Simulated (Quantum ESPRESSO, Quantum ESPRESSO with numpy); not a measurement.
# Band extrema and thermoelectric coefficients of AgCl (Chlorargyrite), part 4 of 4

Aim: where do the bands of AgCl (Chlorargyrite) have their extrema, how heavy are electrons and holes, and what Seebeck coefficient follows?

Quantum ESPRESSO 7.5; DFT LDA, scalar-relativistic, plane waves, PseudoDojo norm-conserving pseudopotentials.

So far, gap on the ground-state mesh (eV): step 2 (a first look on a coarse mesh) 0.612; step 3 (ground state) 0.613.

The database entry behind the starting cell differs from later determinations by our own check (an axis about 1.4 % short against later determinations), so it need not match the best structure at ambient conditions.

### 6. Boltzmann transport at constant relaxation time

The bands are interpolated by star functions and summed on a fine mesh. With rigid bands and one relaxation time τ, the Seebeck coefficient is free of τ and the conductivities scale with it.

This step: DFT LDA, scalar-relativistic, plane waves, PseudoDojo norm-conserving pseudopotentials (Quantum ESPRESSO with numpy post-processing).

This step gave:

| Quantity | Value |
| --- | --- |
| hole density-of-states mass at 300 K | 5.81 m_e, all valleys |
| electron density-of-states mass at 300 K | 0.245 m_e, all valleys; rough where light |
| gap used | 0.6126 eV |

Rigid bands, constant relaxation time; rows that the mesh does not resolve are left out; x, y and z agree. Transport, by row, the first 40 of 46 rows:

| T (K) | doping (cm^-3, + holes) | mu - E_VBM (eV) | S x (uV/K) | sigma/tau x (1/(Ω m s)) | kappa_e/tau x (W/(m K s)) | S² sigma/tau x (W/(m K² s)) | R_H, B along z (cm³/C) | Lorenz number (1e-8 V²/K²) | conductivity mass (m_e) | minority/majority carriers | mean S with tau ~ 1/DOS (uV/K) |
| --- | --- | --- | --- | --- | --- | --- | --- | --- | --- | --- | --- |
| 300 | -1.00e21 | 1.767 | -9.5 | 7.25e19 | 5.29e14 | 6.51e9 | -0.00613 | 2.43 | 0.389 | 7.30e-31 | -2.2 |
| 300 | -3.00e20 | 1.196 | -18.2 | 2.69e19 | 1.96e14 | 8.88e9 | -0.0207 | 2.43 | 0.315 | 9.50e-21 | -10 |
| 300 | -1.00e20 | 0.9087 | -35.7 | 1.01e19 | 7.19e13 | 1.29e10 | -0.0624 | 2.38 | 0.28 | 1.90e-15 | -22.7 |
| 300 | -3.00e19 | 0.7463 | -77 | 3.19e18 | 2.13e13 | 1.89e10 | -0.208 | 2.23 | 0.265 | 3.40e-12 | -44.6 |
| 300 | -1.00e19 | 0.6705 | -138.1 | 1.08e18 | 6.73e12 | 2.07e10 | -0.625 | 2.07 | 0.26 | 1.90e-10 | -96.9 |
| 300 | -3.00e18 | 0.6207 | -225.4 | 3.31e17 | 1.93e12 | 1.68e10 | -2.08 | 1.94 | 0.255 | 4.40e-9 | -178.9 |
| 300 | -1.00e18 | 0.5867 | -314.8 | 1.11e17 | 6.30e11 | 1.10e10 | -6.22 | 1.89 | 0.254 | 4.90e-8 | -266.1 |
| 300 | -1.00e17 | 0.5246 | -510.7 | 1.11e16 | 6.24e10 | 2.91e9 | -62.2 | 1.87 | 0.253 | 5.40e-6 | -460.8 |
| 300 | 1.00e17 | 0.211 | 926.8 | 4.00e15 | 2.20e10 | 3.44e9 | 51.1 | 1.83 | 0.704 | 5.50e-6 | 869.7 |
| 300 | 1.00e18 | 0.1515 | 728.5 | 4.00e16 | 2.19e11 | 2.12e10 | 5.11 | 1.83 | 0.704 | 5.50e-8 | 676.5 |
| 300 | 3.00e18 | 0.1231 | 633.9 | 1.20e17 | 6.58e11 | 4.82e10 | 1.7 | 1.83 | 0.704 | 6.10e-9 | 581.9 |
| 300 | 1.00e19 | 0.0918 | 530.3 | 4.00e17 | 2.19e12 | 1.12e11 | 0.511 | 1.83 | 0.704 | 5.40e-10 | 478.5 |
| 300 | 3.00e19 | 0.0629 | 436.2 | 1.20e18 | 6.58e12 | 2.28e11 | 0.17 | 1.83 | 0.705 | 5.90e-11 | 384.7 |
| 300 | 1.00e20 | 0.0303 | 334.3 | 3.98e18 | 2.19e13 | 4.44e11 | 0.0508 | 1.84 | 0.709 | 5.00e-12 | 284.1 |
| 300 | 3.00e20 | -0.0024 | 244.6 | 1.18e19 | 6.59e13 | 7.06e11 | 0.0167 | 1.86 | 0.717 | 4.70e-13 | 198.1 |
| 300 | 1.00e21 | -0.0476 | 154.7 | 3.83e19 | 2.18e14 | 9.16e11 | 0.00483 | 1.9 | 0.736 | 2.50e-14 | 122.5 |
| 600 | -3.00e20 | 1.191 | -36.4 | 2.68e19 | 3.82e14 | 3.55e10 | -0.0207 | 2.38 | 0.316 | 3.50e-10 | -17.5 |
| 600 | -1.00e20 | 0.9012 | -70.1 | 9.97e18 | 1.34e14 | 4.90e10 | -0.0624 | 2.24 | 0.283 | 2.90e-7 | -42.2 |
| 600 | -3.00e19 | 0.73 | -136.3 | 3.14e18 | 3.84e13 | 5.84e10 | -0.208 | 2.04 | 0.269 | 2.60e-5 | -92.4 |
| 600 | -1.00e19 | 0.6373 | -215.6 | 1.06e18 | 1.25e13 | 4.95e10 | -0.624 | 1.96 | 0.265 | 4.80e-4 | -165 |
| 600 | -3.00e18 | 0.5622 | -309.4 | 3.25e17 | 4.63e12 | 3.11e10 | -2.06 | 2.37 | 0.262 | 0.0067 | -259.3 |
| 600 | -1.00e18 | 0.5043 | -372 | 1.16e17 | 4.18e12 | 1.61e10 | -5.61 | 5.98 | - | 0.059 | -346.5 |
| 600 | -1.00e17 | 0.4401 | -226.7 | 4.20e16 | 8.65e12 | 2.16e9 | -12.1 | 34.3 | - | 0.68 | -449 |
| 600 | 1.00e17 | 0.4204 | -49.1 | 3.51e16 | 1.02e13 | 84700000 | -10.9 | 48.5 | - | 0.68 | -478.7 |
| 600 | 1.00e18 | 0.3576 | 590.1 | 4.68e16 | 7.86e12 | 1.63e10 | 1.14 | 28 | - | 0.061 | -531.2 |
| 600 | 3.00e18 | 0.3036 | 683.9 | 1.16e17 | 4.08e12 | 5.41e10 | 1.39 | 5.88 | 0.736 | 0.0075 | -324.7 |
| 600 | 1.00e19 | 0.2416 | 608.5 | 3.76e17 | 4.41e12 | 1.39e11 | 0.472 | 1.95 | 0.75 | 6.90e-4 | 300.5 |
| 600 | 3.00e19 | 0.1845 | 516.5 | 1.12e18 | 1.07e13 | 3.00e11 | 0.159 | 1.59 | 0.752 | 7.60e-5 | 450.2 |
| 600 | 1.00e20 | 0.1211 | 413.4 | 3.74e18 | 3.49e13 | 6.39e11 | 0.0477 | 1.55 | 0.753 | 6.70e-6 | 382.5 |
| 600 | 3.00e20 | 0.0612 | 319.7 | 1.12e19 | 1.05e14 | 1.14e12 | 0.0158 | 1.56 | 0.756 | 7.00e-7 | 294.1 |
| 600 | 1.00e21 | -0.0121 | 218.9 | 3.68e19 | 3.53e14 | 1.76e12 | 0.00468 | 1.6 | 0.765 | 5.10e-8 | 200.1 |
| 900 | -3.00e20 | 1.184 | -54.3 | 2.65e19 | 5.52e14 | 7.83e10 | -0.0207 | 2.31 | 0.319 | 1.50e-6 | -26.4 |
| 900 | -1.00e20 | 0.8878 | -100.9 | 9.81e18 | 1.89e14 | 9.99e10 | -0.0624 | 2.14 | 0.287 | 2.10e-4 | -63.1 |
| 900 | -3.00e19 | 0.7024 | -176.1 | 3.11e18 | 6.42e13 | 9.65e10 | -0.205 | 2.29 | 0.274 | 0.0075 | -130.5 |
| 900 | -1.00e19 | 0.595 | -227.6 | 1.17e18 | 5.48e13 | 6.04e10 | -0.538 | 5.22 | - | 0.083 | -205.2 |
| 900 | -3.00e18 | 0.5279 | -182.5 | 6.13e17 | 8.35e13 | 2.04e10 | -0.896 | 15.1 | - | 0.42 | -264.9 |
| 900 | -1.00e18 | 0.5045 | -120.2 | 5.11e17 | 9.83e13 | 7.37e9 | -0.952 | 21.4 | - | 0.74 | -286.9 |
| 900 | -1.00e17 | 0.4938 | -79.9 | 4.77e17 | 1.05e14 | 3.05e9 | -0.939 | 24.4 | - | 0.97 | -297 |
| 900 | 1.00e17 | 0.4914 | -70 | 4.71e17 | 1.06e14 | 2.31e9 | -0.932 | 25.1 | - | 0.97 | -299.2 |
| 900 | 1.00e18 | 0.4808 | -21.7 | 4.47e17 | 1.12e14 | 2.10e8 | -0.883 | 27.8 | - | 0.75 | -309 |

Mean of the diagonal. Seebeck coefficient against p-type doping:

```csv
p-type doping (cm^-3),300 K (μV/K),600 K (μV/K),900 K (μV/K)
1.0e17,927,-49.1,-70
1.0e18,728,590,-21.7
3.0e18,634,684,98.1
1.0e19,530,608,400
3.0e19,436,516,514
1.0e20,334,413,448
3.0e20,245,320,357
1.0e21,155,219,254
```

Table of density of states by energy, zero at the valence-band maximum; read off at these points:

```
energy (eV)  density of states (states/eV/cell)
      -1.50                                2.17
      -1.40                                2.11
      -1.30                                 2.2
      -1.20                                2.02
      -1.16                                2.09
      -1.10                                 1.9
      -1.00                                1.94
      -0.96                                1.96
      -0.90                                1.86
      -0.80                                1.81
      -0.70                                1.72
      -0.66                                1.80
      -0.62                                1.74
      -0.60                                1.64
      -0.50                                1.59
      -0.40                                1.69
      -0.30                                1.58
      -0.20                                1.56
      -0.10                                1.55
       0.00                               0.074
       0.10                                   0
       0.20                                   0
       0.30                                   0
       0.40                                   0
       0.50                                   0
       0.60                                   0
       0.70                              0.0110
       0.80                               0.017
       0.90                               0.024
       1.00                               0.028
       1.10                               0.027
       1.20                              0.0360
       1.30                               0.042
       1.40                              0.0420
       1.50                               0.047
       1.60                                0.05
       1.70                              0.0710
       1.80                               0.065
       1.90                              0.0750
       2.00                               0.078
       2.10                               0.172
```

The hot, lightly doped rows show conduction by both carriers. Its onset is set by the gap, which a semilocal level does not get right.

Settings: bands on 20×20×20 points, 1607 star functions (5 a point), sums on 120×120×120; no shift of the gap.

The thermal density-of-states mass of electrons, 0.24 mₑ, agrees with 0.25 mₑ from the curvature and the valley count.

### 7. Outcome

```
gap                                                      : 0.613 eV, indirect
valence-band maximum                                     : L
conduction-band minimum                                  : Γ
electron masses (mₑ)                                     : 0.246, 0.246, 0.246
hole valleys                                             : 4
hole masses along [100], from the top branch down (mₑ)   : 5.78, 0.332
hole masses along [111], from the top branch down (mₑ)   : 0.675, 0.492
Seebeck coefficient at 300 K, n-type 1e19 cm⁻³ (x, y, z) : -138, -138, -138 µV/K
Seebeck coefficient at 300 K, p-type 1e19 cm⁻³ (x, y, z) : 530, 530, 530 µV/K
```

In words: AgCl (Chlorargyrite) has an indirect gap of 0.61 eV at this level, from L to Γ, with conductivity masses of 0.25 mₑ (from the curvature) for electrons and 0.70 mₑ (thermal average) for holes. The conduction valley is nearly isotropic. The valence top is 2-fold degenerate, so holes have several branches whose masses depend on direction. At 1e20 cm⁻³ and 300 K the power factor over τ is larger for holes, by a factor of 34; equal relaxation times are assumed, which favours heavy bands. At low doping and high temperature, carriers excited across this gap cut the Seebeck coefficient and raise the Lorenz number. Between 1e17 and 1e18 cm⁻³ the Seebeck coefficient of holes falls by 198 µV/K, the (k/e) ln 10 = 198 µV/K a decade of a non-degenerate gas. Semilocal functionals usually give gaps that are too small, and light masses that are too light along with them. Spin–orbit coupling is left out, which can shift and split bands of the heavier elements.

Measured cost of this study's runs, whether or not they are used above (Quantum ESPRESSO's pw.x, LDA, AgCl, 2 atoms, cutoff 86 Ry), all on 8 MPI ranks of Arm Neoverse V2, shared host:

| run | k-mesh | dense mesh | wall time |
| --- | --- | --- | --- |
| SCF | 6×6×6 | – | 2.5 s |
| SCF | 8×8×8 | – | 5 s |
| states at fixed density | 20×20×20 | 20×20×20 | 21 s |
| bands at fixed density | – | – | 10 s |

Each time is that of one step. Some steps read the files of earlier runs, which need not all be listed here.

[Launcher and loader lines and one remark on files are left out of these logs.]

[Logs are printed without paths, hosts, clocks, repeated set-up lines and the standing remarks that a program may print on its own settings, such as how far it seeks lower states.]

[Hosts, paths, dates, database ids (printed as entryN), source tags and the programs' standing remarks are cut or masked in the printed files.]
